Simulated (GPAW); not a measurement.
# Near-edge structure at the Co K edge of YCoC (P4_2/mmc)

Aim: the near-edge shape at the Co K edge of YCoC (P4_2/mmc), and what the core hole does to it.

Main program and level: GPAW 26.7.0; X-ray absorption from dipole matrix elements to empty bands, plane-wave PAW LDA.

This is a report of a sequence of runs, with most program output left out.

**1. The structure**

The structure is tetragonal, space group P4_2/mmc (No. 131). Conventional cell: a = 3.627 Å, b = 3.627 Å, c = 6.915 Å, α = 90.00°, β = 90.00°, γ = 90.00°. Nearest to Y lie 4 C at 2.51 Å. Nearest to Co lie 2 C at 1.81 Å. C has 2 Co at 1.81 Å and 4 Y at 2.51 Å nearest. Farther neighbours are not listed.

Structure file:

```cif
data_structure
_symmetry_space_group_name_H-M 'P 1'
_symmetry_Int_Tables_number 1
_cell_length_a 3.6271
_cell_length_b 3.6271
_cell_length_c 6.9147
_cell_angle_alpha 90.000
_cell_angle_beta 90.000
_cell_angle_gamma 90.000
_cell_volume 90.97
loop_
_atom_site_label
_atom_site_type_symbol
_atom_site_fract_x
_atom_site_fract_y
_atom_site_fract_z
_atom_site_occupancy
Y1 Y 0.00000 0.00000 0.25000 1
Y2 Y 0.00000 0.00000 0.75000 1
Co3 Co 0.50000 0.50000 0.50000 1
Co4 Co 0.50000 0.50000 0.00000 1
C5 C 0.00000 0.50000 0.00000 1
C6 C 0.50000 0.00000 0.50000 1
```

**2. Ground state of the crystal**

The ground state comes first: it tells whether the system has a gap, which decides how the excited electron is treated.

scf.py reads:

```python
import numpy as np
from ase import Atoms
from ase.parallel import parprint, paropen
from gpaw import GPAW, PW, FermiDirac, Mixer, MixerDif, setup_paths
from gpaw.test import gen
setup_paths.insert(0, '.')
gen('Co', name='nch1s', xcname='LDA', corehole=(1, 0, 0), write_xml=True)
from gpaw.mpi import world
world.barrier()

atoms = Atoms('Y2Co2C2',
    cell=[[3.627138, 0, 0],
     [0, 3.627138, 0],
     [0, 0, 6.91468143]],
    scaled_positions=[[0, 0, 0.25],
     [0, 0, 0.75],
     [0.5, 0.5, 0.5],
     [0.5, 0.5, 0],
     [0, 0.5, 0],
     [0.5, 0, 0.5]],
    magmoms=[0.0, 0.0, 3.0, 3.0, 0.0, 0.0],
    pbc=True)
atoms.calc = calc = GPAW(legacy_gpaw=True, mode=PW(430, force_complex_dtype=True), xc='LDA', setups={2: 'nch1s'},
    kpts={'size': (7, 7, 4), 'gamma': True}, occupations=FermiDirac(0.05),
    charge=0, mixer=MixerDif(0.05, 8, 50), maxiter=150,
    convergence={'density': 0.0001, 'eigenstates': 1e-6}, txt='scf.txt')
energy = atoms.get_potential_energy() + calc.get_reference_energy()
ef = calc.get_fermi_level()
out = dict(energy=energy, fermi=ef, forces=atoms.get_forces().tolist(), magmoms=atoms.get_magnetic_moments().tolist())
parprint(f'all-electron energy {energy:.4f} eV, Fermi level {ef:.4f} eV')
ev = np.array([[calc.get_eigenvalues(k, s) for k in range(len(calc.get_ibz_k_points()))] for s in range(calc.get_number_of_spins())])
out['homo'], out['lumo'], out['counts'] = ev[ev < ef].max(), ev[ev > ef].min(), sorted(set((ev < ef).sum((0, 2)).tolist()))
out['filled'] = (ev[:, 0] < ef).sum(1).tolist()
import json
with paropen('out.json', 'w') as f:
    json.dump(out, f)
```

Started as:

```
$ OMP_NUM_THREADS=1 mpirun -n 4 gpaw python scf.py
```

It took 83 s on 4 MPI ranks of Arm Neoverse V1, shared host; peak memory 0.28 GiB.

The mesh shows no gap, so the system is treated as a metal and the core electron is put at the Fermi level (neutral cell).

**3. Spectrum without a core hole, Co atom 3**

Without a hole the spectrum is the empty density of states of the right symmetry on the absorber, weighted by matrix elements. It needs only the small cell and serves as the baseline. The data set with a hole of occupation 0 only carries the core orbital.

The absorber has 2 C at 1.81 Å (linear, site symmetry mmm).

xas.py reads:

```python
import numpy as np
from ase import Atoms
from ase.parallel import parprint, paropen
from gpaw import GPAW, PW, FermiDirac, Mixer, MixerDif, setup_paths
from gpaw.test import gen
setup_paths.insert(0, '.')
gen('Co', name='nch1s', xcname='LDA', corehole=(1, 0, 0), write_xml=True)
from gpaw.mpi import world
world.barrier()

atoms = Atoms('Y2Co2C2',
    cell=[[3.627138, 0, 0],
     [0, 3.627138, 0],
     [0, 0, 6.91468143]],
    scaled_positions=[[0, 0, 0.25],
     [0, 0, 0.75],
     [0.5, 0.5, 0.5],
     [0.5, 0.5, 0],
     [0, 0.5, 0],
     [0.5, 0, 0.5]],
    magmoms=[0.0, 0.0, 3.0, 3.0, 0.0, 0.0],
    pbc=True)
atoms.calc = calc = GPAW(legacy_gpaw=True, mode=PW(430, force_complex_dtype=True), xc='LDA', setups={2: 'nch1s'},
    kpts={'size': (9, 9, 5), 'gamma': True}, occupations=FermiDirac(0.1),
    charge=0, mixer=MixerDif(0.05, 8, 50), maxiter=150,
    convergence={'density': 0.0001, 'eigenstates': 1e-6}, txt='scf.txt')
energy = atoms.get_potential_energy() + calc.get_reference_energy()
ef = calc.get_fermi_level()
out = dict(energy=energy, fermi=ef, forces=atoms.get_forces().tolist(), magmoms=atoms.get_magnetic_moments().tolist())
parprint(f'all-electron energy {energy:.4f} eV, Fermi level {ef:.4f} eV')
ev = np.array([[calc.get_eigenvalues(k, s) for k in range(len(calc.get_ibz_k_points()))] for s in range(calc.get_number_of_spins())])
out['homo'], out['lumo'], out['counts'] = ev[ev < ef].max(), ev[ev > ef].min(), sorted(set((ev < ef).sum((0, 2)).tolist()))
out['filled'] = (ev[:, 0] < ef).sum(1).tolist()

from ase.units import Ha
from gpaw.xas import dipole_matrix_elements
nb = int(calc.get_number_of_electrons() / 2) + 77
top, nb = nb, nb + 8 + nb // 12
nscf = calc.fixed_density(kpts={'size': (5, 5, 3), 'gamma': True}, nbands=nb,
    convergence={'bands': top, 'eigenstates': 5e-3}, maxiter=60, txt='nscf.txt')
cell = atoms.cell.array
ops = [cell.T @ U.T @ np.linalg.inv(cell.T) for U in nscf.wfs.kd.symmetry.op_scc]
E = np.arange(-25, 34, 0.1)
fwhm = np.interp(E, [4, 25], [1.33, 3.5])
Y, X, zero, highest = 0, 0, 1e9, 1e9
for spin in range(nscf.get_number_of_spins()):
    wfs = nscf.wfs
    mine = wfs.bd.get_slice()  # this rank's bands
    A = dipole_matrix_elements(wfs.setups[2])
    eps = np.zeros((wfs.kd.nibzkpts, nb))
    d = np.zeros((3, A.shape[1], wfs.kd.nibzkpts, nb), complex)
    for kpt in wfs.kpt_u:
        if kpt.s == spin and 2 in kpt.P_ani:
            eps[kpt.k, mine] = kpt.eps_n * Ha
            d[:, :, kpt.k, mine] = (kpt.weight * wfs.nspins / 2) ** 0.5 * np.inner(A, kpt.P_ani[2])
    world.sum(eps)
    world.sum(d)
    T = np.einsum('amkn,bmkn->abkn', d, d.conj()).real
    T = sum(np.einsum('ai,ijkn,bj->abkn', R, T, R) for R in ops) / len(ops)
    empty = eps > ef
    zero, highest = min(zero, eps[empty].min()), min(highest, eps[:, top - 1].min())
    lines = [(eps, T, empty)] if spin == 0 else lines + [(eps, T, empty)]
for eps, T, empty in lines:
    f = np.einsum('aakn->akn', T).reshape(3, -1)
    x = eps.ravel() - zero
    w = np.interp(x, E, fwhm) / 2.35482
    g = np.exp(-0.5 * ((E[:, None] - x) / w) ** 2) / (w * (2 * np.pi) ** 0.5)
    Y = Y + (f * empty.ravel()) @ g.T
    X = X + (f * ~empty.ravel()) @ g.T
out.update(E=E.round(2).tolist(), xas=Y.tolist(), xes=X.tolist(), zero=zero, valid=highest - zero, nk=len(eps), nb=nb)
for i in range(0, len(E), 10):
    parprint(f'{E[i]:7.2f}', *(f'{v:10.3e}' for v in Y[:, i]))
import json
with paropen('out.json', 'w') as f:
    json.dump(out, f)
```

Started as:

```
$ OMP_NUM_THREADS=1 mpirun -n 4 gpaw python xas.py
```

Run time: 2.4 min. Hardware: 4 MPI ranks; peak memory 0.4 GiB.

The Co K spectrum, Co atom 3, no core hole (energy from the lowest empty level; intensity scaled to a mean of 1 over the first 20 eV; polarised curves are means over the symmetry-equivalent atoms):

| E (eV) | isotropic | ε ⊥ c | ε ∥ c |
| --- | --- | --- | --- |
| -2.0 | 0.00 | 0.00 | 0.00 |
| -1.0 | 0.02 | 0.02 | 0.01 |
| 0.0 | 0.17 | 0.20 | 0.13 |
| 1.0 | 0.40 | 0.39 | 0.43 |
| 2.0 | 0.63 | 0.44 | 1.00 |
| 3.0 | 0.60 | 0.53 | 0.74 |
| 4.0 | 0.41 | 0.42 | 0.38 |
| 5.0 | 0.36 | 0.36 | 0.36 |
| 6.0 | 0.37 | 0.32 | 0.48 |
| 7.0 | 0.41 | 0.28 | 0.67 |
| 8.0 | 0.62 | 0.46 | 0.95 |
| 9.0 | 1.01 | 0.91 | 1.22 |
| 10.0 | 1.75 | 1.61 | 2.03 |
| 11.0 | 2.18 | 1.92 | 2.70 |
| 12.0 | 1.77 | 1.27 | 2.75 |
| 13.0 | 1.32 | 0.78 | 2.41 |
| 14.0 | 1.17 | 0.83 | 1.86 |
| 15.0 | 1.11 | 0.98 | 1.37 |
| 16.0 | 1.09 | 1.06 | 1.13 |
| 17.0 | 1.12 | 1.14 | 1.06 |
| 18.0 | 1.27 | 1.38 | 1.06 |
| 19.0 | 1.50 | 1.71 | 1.08 |
| 20.0 | 1.58 | 1.80 | 1.12 |
| 21.0 | 1.54 | 1.70 | 1.21 |
| 22.0 | 1.54 | 1.66 | 1.30 |
| 23.0 | 1.58 | 1.69 | 1.37 |
| 24.0 | 1.61 | 1.69 | 1.45 |
| 25.0 | 1.60 | 1.63 | 1.52 |
| 26.0 | 1.62 | 1.64 | 1.59 |
| 27.0 | 1.82 | 1.87 | 1.72 |
| 28.0 | 2.44 | 2.58 | 2.17 |
| 29.0 | 3.62 | 3.81 | 3.22 |
| 30.0 | 4.78 | 4.91 | 4.51 |
| 31.0 | 4.95 | 4.93 | 4.98 |
| 32.0 | 4.02 | 3.95 | 4.17 |

Main maxima below 30 eV (height): 2.4 eV (0.65) and 11.0 eV (2.18). A K edge sees empty p states, which here mix into the lowest empty bands, so that weight starts at the zero.

The same matrix elements for filled bands give the Co K emission of Co atom 3 (ground-state approximation; energy from the lowest empty level, largest value 1):

| E (eV) | emission |
| --- | --- |
| -24.00 | 0.00 |
| -23.25 | 0.00 |
| -22.50 | 0.01 |
| -21.75 | 0.01 |
| -21.00 | 0.00 |
| -20.25 | 0.00 |
| -19.50 | 0.00 |
| -18.75 | 0.00 |
| -18.00 | 0.00 |
| -17.25 | 0.00 |
| -16.50 | 0.00 |
| -15.75 | 0.00 |
| -15.00 | 0.00 |
| -14.25 | 0.00 |
| -13.50 | 0.00 |
| -12.75 | 0.00 |
| -12.00 | 0.00 |
| -11.25 | 0.02 |
| -10.50 | 0.16 |
| -9.75 | 0.41 |
| -9.00 | 0.30 |
| -8.25 | 0.05 |
| -7.50 | 0.00 |
| -6.75 | 0.00 |
| -6.00 | 0.03 |
| -5.25 | 0.13 |
| -4.50 | 0.23 |
| -3.75 | 0.58 |
| -3.00 | 0.96 |
| -2.25 | 0.75 |
| -1.50 | 0.97 |
| -0.75 | 0.79 |
| 0.00 | 0.30 |
| 0.75 | 0.05 |
| 1.50 | 0.00 |
| 2.25 | 0.00 |
| 3.00 | 0.00 |

Emission maxima: -9.6 eV (0.43), -3.0 eV (0.96) and -1.2 eV (1.00).

**4. Supercell without a hole, the energy reference**

The photon energy needs a difference of total energies, so the cell and mesh of the coming hole run are first run without a hole.

scf.py: that of step 2 with these lines changed.

```diff
@@ -10,16 +10,34 @@
 
-atoms = Atoms('Y2Co2C2',
-    cell=[[3.627138, 0, 0],
-     [0, 3.627138, 0],
-     [0, 0, 6.91468143]],
-    scaled_positions=[[0, 0, 0.25],
-     [0, 0, 0.75],
+atoms = Atoms('Y8Co8C8',
+    cell=[[0, 7.254276, 0],
+     [-7.254276, 0, 0],
+     [3.627138, 3.627138, 6.91468143]],
+    scaled_positions=[[0.875, 0.125, 0.25],
+     [0.875, 0.625, 0.25],
+     [0.375, 0.125, 0.25],
+     [0.375, 0.625, 0.25],
+     [0.625, 0.375, 0.75],
+     [0.625, 0.875, 0.75],
+     [0.125, 0.375, 0.75],
+     [0.125, 0.875, 0.75],
+     [0, 0, 0.5],
+     [0, 0.5, 0.5],
+     [0.5, 0, 0.5],
      [0.5, 0.5, 0.5],
-     [0.5, 0.5, 0],
-     [0, 0.5, 0],
-     [0.5, 0, 0.5]],
-    magmoms=[0.0, 0.0, 3.0, 3.0, 0.0, 0.0],
+     [0.25, 0.75, 0],
+     [0.25, 0.25, 0],
+     [0.75, 0.75, 0],
+     [0.75, 0.25, 0],
+     [0.25, 0, 0],
+     [0.25, 0.5, 0],
+     [0.75, 0, 0],
+     [0.75, 0.5, 0],
+     [0.75, 0, 0.5],
+     [0.75, 0.5, 0.5],
+     [0.25, 0, 0.5],
+     [0.25, 0.5, 0.5]],
+    magmoms=[0.0, 0.0, 0.0, 0.0, 0.0, 0.0, 0.0, 0.0, 3.0, 3.0, 3.0, 3.0, 3.0, 3.0, 3.0, 3.0, 0.0, 0.0, 0.0, 0.0, 0.0, 0.0, 0.0, 0.0],
     pbc=True)
-atoms.calc = calc = GPAW(legacy_gpaw=True, mode=PW(430, force_complex_dtype=True), xc='LDA', setups={2: 'nch1s'},
-    kpts={'size': (7, 7, 4), 'gamma': True}, occupations=FermiDirac(0.05),
+atoms.calc = calc = GPAW(legacy_gpaw=True, mode=PW(430, force_complex_dtype=True), xc='LDA', setups={8: 'nch1s'},
+    kpts={'size': (3, 3, 3), 'gamma': True}, occupations=FermiDirac(0.1),
     charge=0, mixer=MixerDif(0.05, 8, 50), maxiter=150,
```

Started as:

```
$ OMP_NUM_THREADS=1 mpirun -n 4 gpaw python scf.py
```

Wall time 10 min (4 MPI ranks); peak memory 0.78 GiB; 41 min of CPU time.

Reference energy: -1046964.400 eV with the cores included.

**5. Spectrum with XCH, Co atom 3**

The holes are 7.3 Å apart. In GPAW the data set carries the hole's charge, so charge=0 means a charged cell and charge=-1 a neutral one. The excited electron is kept in the cell, where it fills the lowest empty states and screens the hole. After the field has converged, empty bands are computed with the density fixed and the dipole matrix elements are summed.

xas.py: that of step 3 with these lines changed.

```diff
@@ -6,3 +6,3 @@
 setup_paths.insert(0, '.')
-gen('Co', name='nch1s', xcname='LDA', corehole=(1, 0, 0), write_xml=True)
+gen('Co', name='fch1s', xcname='LDA', corehole=(1, 0, 1), write_xml=True)
 from gpaw.mpi import world
@@ -10,17 +10,35 @@
 
-atoms = Atoms('Y2Co2C2',
-    cell=[[3.627138, 0, 0],
-     [0, 3.627138, 0],
-     [0, 0, 6.91468143]],
-    scaled_positions=[[0, 0, 0.25],
-     [0, 0, 0.75],
+atoms = Atoms('Y8Co8C8',
+    cell=[[0, 7.254276, 0],
+     [-7.254276, 0, 0],
+     [3.627138, 3.627138, 6.91468143]],
+    scaled_positions=[[0.875, 0.125, 0.25],
+     [0.875, 0.625, 0.25],
+     [0.375, 0.125, 0.25],
+     [0.375, 0.625, 0.25],
+     [0.625, 0.375, 0.75],
+     [0.625, 0.875, 0.75],
+     [0.125, 0.375, 0.75],
+     [0.125, 0.875, 0.75],
+     [0, 0, 0.5],
+     [0, 0.5, 0.5],
+     [0.5, 0, 0.5],
      [0.5, 0.5, 0.5],
-     [0.5, 0.5, 0],
-     [0, 0.5, 0],
-     [0.5, 0, 0.5]],
-    magmoms=[0.0, 0.0, 3.0, 3.0, 0.0, 0.0],
+     [0.25, 0.75, 0],
+     [0.25, 0.25, 0],
+     [0.75, 0.75, 0],
+     [0.75, 0.25, 0],
+     [0.25, 0, 0],
+     [0.25, 0.5, 0],
+     [0.75, 0, 0],
+     [0.75, 0.5, 0],
+     [0.75, 0, 0.5],
+     [0.75, 0.5, 0.5],
+     [0.25, 0, 0.5],
+     [0.25, 0.5, 0.5]],
+    magmoms=[0.0, 0.0, 0.0, 0.0, 0.0, 0.0, 0.0, 0.0, 3.0, 3.0, 3.0, 3.0, 3.0, 3.0, 3.0, 3.0, 0.0, 0.0, 0.0, 0.0, 0.0, 0.0, 0.0, 0.0],
     pbc=True)
-atoms.calc = calc = GPAW(legacy_gpaw=True, mode=PW(430, force_complex_dtype=True), xc='LDA', setups={2: 'nch1s'},
-    kpts={'size': (9, 9, 5), 'gamma': True}, occupations=FermiDirac(0.1),
-    charge=0, mixer=MixerDif(0.05, 8, 50), maxiter=150,
+atoms.calc = calc = GPAW(legacy_gpaw=True, mode=PW(430, force_complex_dtype=True), xc='LDA', setups={8: 'fch1s'},
+    kpts={'size': (3, 3, 3), 'gamma': True}, occupations=FermiDirac(0.1),
+    charge=-1, mixer=MixerDif(0.05, 8, 50), maxiter=150,
     convergence={'density': 0.0001, 'eigenstates': 1e-6}, txt='scf.txt')
@@ -36,5 +54,5 @@
 from gpaw.xas import dipole_matrix_elements
-nb = int(calc.get_number_of_electrons() / 2) + 77
+nb = int(calc.get_number_of_electrons() / 2) + 299
 top, nb = nb, nb + 8 + nb // 12
-nscf = calc.fixed_density(kpts={'size': (5, 5, 3), 'gamma': True}, nbands=nb,
+nscf = calc.fixed_density(kpts={'size': (3, 3, 3), 'gamma': True}, nbands=nb,
     convergence={'bands': top, 'eigenstates': 5e-3}, maxiter=60, txt='nscf.txt')
@@ -42,3 +60,3 @@
 ops = [cell.T @ U.T @ np.linalg.inv(cell.T) for U in nscf.wfs.kd.symmetry.op_scc]
-E = np.arange(-25, 34, 0.1)
+E = np.arange(-6, 34, 0.1)
 fwhm = np.interp(E, [4, 25], [1.33, 3.5])
@@ -48,3 +66,3 @@
     mine = wfs.bd.get_slice()  # this rank's bands
-    A = dipole_matrix_elements(wfs.setups[2])
+    A = dipole_matrix_elements(wfs.setups[8])
     eps = np.zeros((wfs.kd.nibzkpts, nb))
@@ -52,5 +70,5 @@
     for kpt in wfs.kpt_u:
-        if kpt.s == spin and 2 in kpt.P_ani:
+        if kpt.s == spin and 8 in kpt.P_ani:
             eps[kpt.k, mine] = kpt.eps_n * Ha
-            d[:, :, kpt.k, mine] = (kpt.weight * wfs.nspins / 2) ** 0.5 * np.inner(A, kpt.P_ani[2])
+            d[:, :, kpt.k, mine] = (kpt.weight * wfs.nspins / 2) ** 0.5 * np.inner(A, kpt.P_ani[8])
     world.sum(eps)
```

Started as:

```
$ OMP_NUM_THREADS=1 mpirun -n 4 gpaw python xas.py
```

Wall time 34 min (4 MPI ranks); peak memory 1.5 GiB.

The Co K spectrum, Co atom 3, excited-electron core hole (neutral cell) (energy from the lowest empty level; intensity scaled to a mean of 1 over the first 20 eV; polarised curves are means over the symmetry-equivalent atoms):

| E (eV) | isotropic | ε ⊥ c | ε ∥ c |
| --- | --- | --- | --- |
| -2.0 | 0.00 | 0.00 | 0.00 |
| -1.5 | 0.00 | 0.00 | 0.00 |
| -1.0 | 0.02 | 0.02 | 0.03 |
| -0.5 | 0.10 | 0.09 | 0.12 |
| 0.0 | 0.22 | 0.20 | 0.27 |
| 0.5 | 0.30 | 0.29 | 0.33 |
| 1.0 | 0.39 | 0.37 | 0.43 |
| 1.5 | 0.55 | 0.44 | 0.76 |
| 2.0 | 0.64 | 0.45 | 1.03 |
| 2.5 | 0.62 | 0.47 | 0.93 |
| 3.0 | 0.59 | 0.53 | 0.71 |
| 3.5 | 0.50 | 0.49 | 0.51 |
| 4.0 | 0.39 | 0.39 | 0.37 |
| 4.5 | 0.35 | 0.35 | 0.34 |
| 5.0 | 0.35 | 0.35 | 0.36 |
| 5.5 | 0.36 | 0.33 | 0.42 |
| 6.0 | 0.37 | 0.31 | 0.49 |
| 6.5 | 0.39 | 0.29 | 0.59 |
| 7.0 | 0.44 | 0.29 | 0.74 |
| 7.5 | 0.54 | 0.36 | 0.92 |
| 8.0 | 0.70 | 0.53 | 1.05 |
| 8.5 | 0.89 | 0.76 | 1.15 |
| 9.0 | 1.14 | 1.04 | 1.35 |
| 9.5 | 1.49 | 1.36 | 1.73 |
| 10.0 | 1.88 | 1.71 | 2.22 |
| 10.5 | 2.16 | 1.93 | 2.62 |
| 11.0 | 2.19 | 1.88 | 2.81 |
| 11.5 | 1.97 | 1.55 | 2.79 |
| 12.0 | 1.64 | 1.14 | 2.62 |
| 12.5 | 1.36 | 0.84 | 2.40 |
| 13.0 | 1.19 | 0.72 | 2.15 |
| 13.5 | 1.11 | 0.71 | 1.91 |
| 14.0 | 1.08 | 0.78 | 1.68 |
| 14.5 | 1.07 | 0.87 | 1.47 |
| 15.0 | 1.06 | 0.94 | 1.29 |
| 15.5 | 1.05 | 1.00 | 1.14 |
| 16.0 | 1.04 | 1.04 | 1.03 |
| 16.5 | 1.05 | 1.09 | 0.97 |
| 17.0 | 1.10 | 1.17 | 0.96 |
| 17.5 | 1.20 | 1.31 | 0.97 |
| 18.0 | 1.33 | 1.49 | 0.99 |
| 18.5 | 1.46 | 1.67 | 1.02 |
| 19.0 | 1.55 | 1.81 | 1.05 |
| 19.5 | 1.60 | 1.86 | 1.07 |
| 20.0 | 1.59 | 1.83 | 1.11 |
| 20.5 | 1.55 | 1.75 | 1.15 |
| 21.0 | 1.50 | 1.65 | 1.20 |
| 21.5 | 1.48 | 1.59 | 1.25 |
| 22.0 | 1.47 | 1.56 | 1.29 |
| 22.5 | 1.50 | 1.58 | 1.33 |
| 23.0 | 1.53 | 1.62 | 1.35 |
| 23.5 | 1.56 | 1.66 | 1.37 |
| 24.0 | 1.59 | 1.68 | 1.40 |
| 24.5 | 1.60 | 1.68 | 1.43 |
| 25.0 | 1.59 | 1.66 | 1.46 |
| 25.5 | 1.58 | 1.63 | 1.50 |
| 26.0 | 1.58 | 1.59 | 1.54 |
| 26.5 | 1.58 | 1.58 | 1.58 |
| 27.0 | 1.61 | 1.60 | 1.64 |
| 27.5 | 1.67 | 1.66 | 1.70 |
| 28.0 | 1.75 | 1.76 | 1.75 |
| 28.5 | 1.86 | 1.89 | 1.80 |
| 29.0 | 1.98 | 2.05 | 1.84 |
| 29.5 | 2.09 | 2.20 | 1.88 |
| 30.0 | 2.20 | 2.33 | 1.94 |
| 30.5 | 2.28 | 2.41 | 2.01 |
| 31.0 | 2.32 | 2.44 | 2.08 |
| 31.5 | 2.32 | 2.40 | 2.14 |
| 32.0 | 2.27 | 2.33 | 2.17 |

Main maxima below 30 eV (height): 2.1 eV (0.64), 10.8 eV (2.22) and 19.7 eV (1.60). 

The total-energy difference is 7688.65 eV.

**6. Reference energy of the cell**

The cell and mesh change for the next run, so it gets a reference energy of its own.

scf.py reads:

```python
import numpy as np
from ase import Atoms
from ase.parallel import parprint, paropen
from gpaw import GPAW, PW, FermiDirac, Mixer, MixerDif, setup_paths
from gpaw.test import gen
setup_paths.insert(0, '.')
gen('Co', name='nch1s', xcname='LDA', corehole=(1, 0, 0), write_xml=True)
from gpaw.mpi import world
world.barrier()

atoms = Atoms('Y2Co2C2',
    cell=[[3.627138, 0, 0],
     [0, 3.627138, 0],
     [0, 0, 6.91468143]],
    scaled_positions=[[0, 0, 0.25],
     [0, 0, 0.75],
     [0.5, 0.5, 0.5],
     [0.5, 0.5, 0],
     [0, 0.5, 0],
     [0.5, 0, 0.5]],
    magmoms=[0.0, 0.0, 3.0, 3.0, 0.0, 0.0],
    pbc=True)
atoms.calc = calc = GPAW(legacy_gpaw=True, mode=PW(430, force_complex_dtype=True), xc='LDA', setups={2: 'nch1s'},
    kpts={'size': (5, 5, 3), 'gamma': True}, occupations=FermiDirac(0.1),
    charge=0, mixer=MixerDif(0.05, 8, 50), maxiter=150,
    convergence={'density': 0.0001, 'eigenstates': 1e-6}, txt='scf.txt')
energy = atoms.get_potential_energy() + calc.get_reference_energy()
ef = calc.get_fermi_level()
out = dict(energy=energy, fermi=ef, forces=atoms.get_forces().tolist(), magmoms=atoms.get_magnetic_moments().tolist())
parprint(f'all-electron energy {energy:.4f} eV, Fermi level {ef:.4f} eV')
ev = np.array([[calc.get_eigenvalues(k, s) for k in range(len(calc.get_ibz_k_points()))] for s in range(calc.get_number_of_spins())])
out['homo'], out['lumo'], out['counts'] = ev[ev < ef].max(), ev[ev > ef].min(), sorted(set((ev < ef).sum((0, 2)).tolist()))
out['filled'] = (ev[:, 0] < ef).sum(1).tolist()
import json
with paropen('out.json', 'w') as f:
    json.dump(out, f)
```

Started as:

```
$ OMP_NUM_THREADS=1 mpirun -n 4 gpaw python scf.py
```

Wall time 33 s (4 MPI ranks); peak memory 0.26 GiB; 2.2 min of CPU time.

(Continued in part 2 of 2.)

[Logs are printed without paths, hosts, clocks, repeated set-up lines and the standing remarks that a program may print on its own settings, such as how far it seeks lower states.]

[Hosts, paths, dates, database ids (printed as entryN), source tags and the programs' standing remarks are cut or masked in the printed files.]

[Lists of maxima count a maximum above −3 eV only where it reaches 4 % of the highest in the window and stands out from its surroundings by 2 % of it (1.5 % where it reaches 55 %); shoulders and weaker maxima are passed over, and of the rest the first, up to two pre-edge ones and the few strongest are named.]
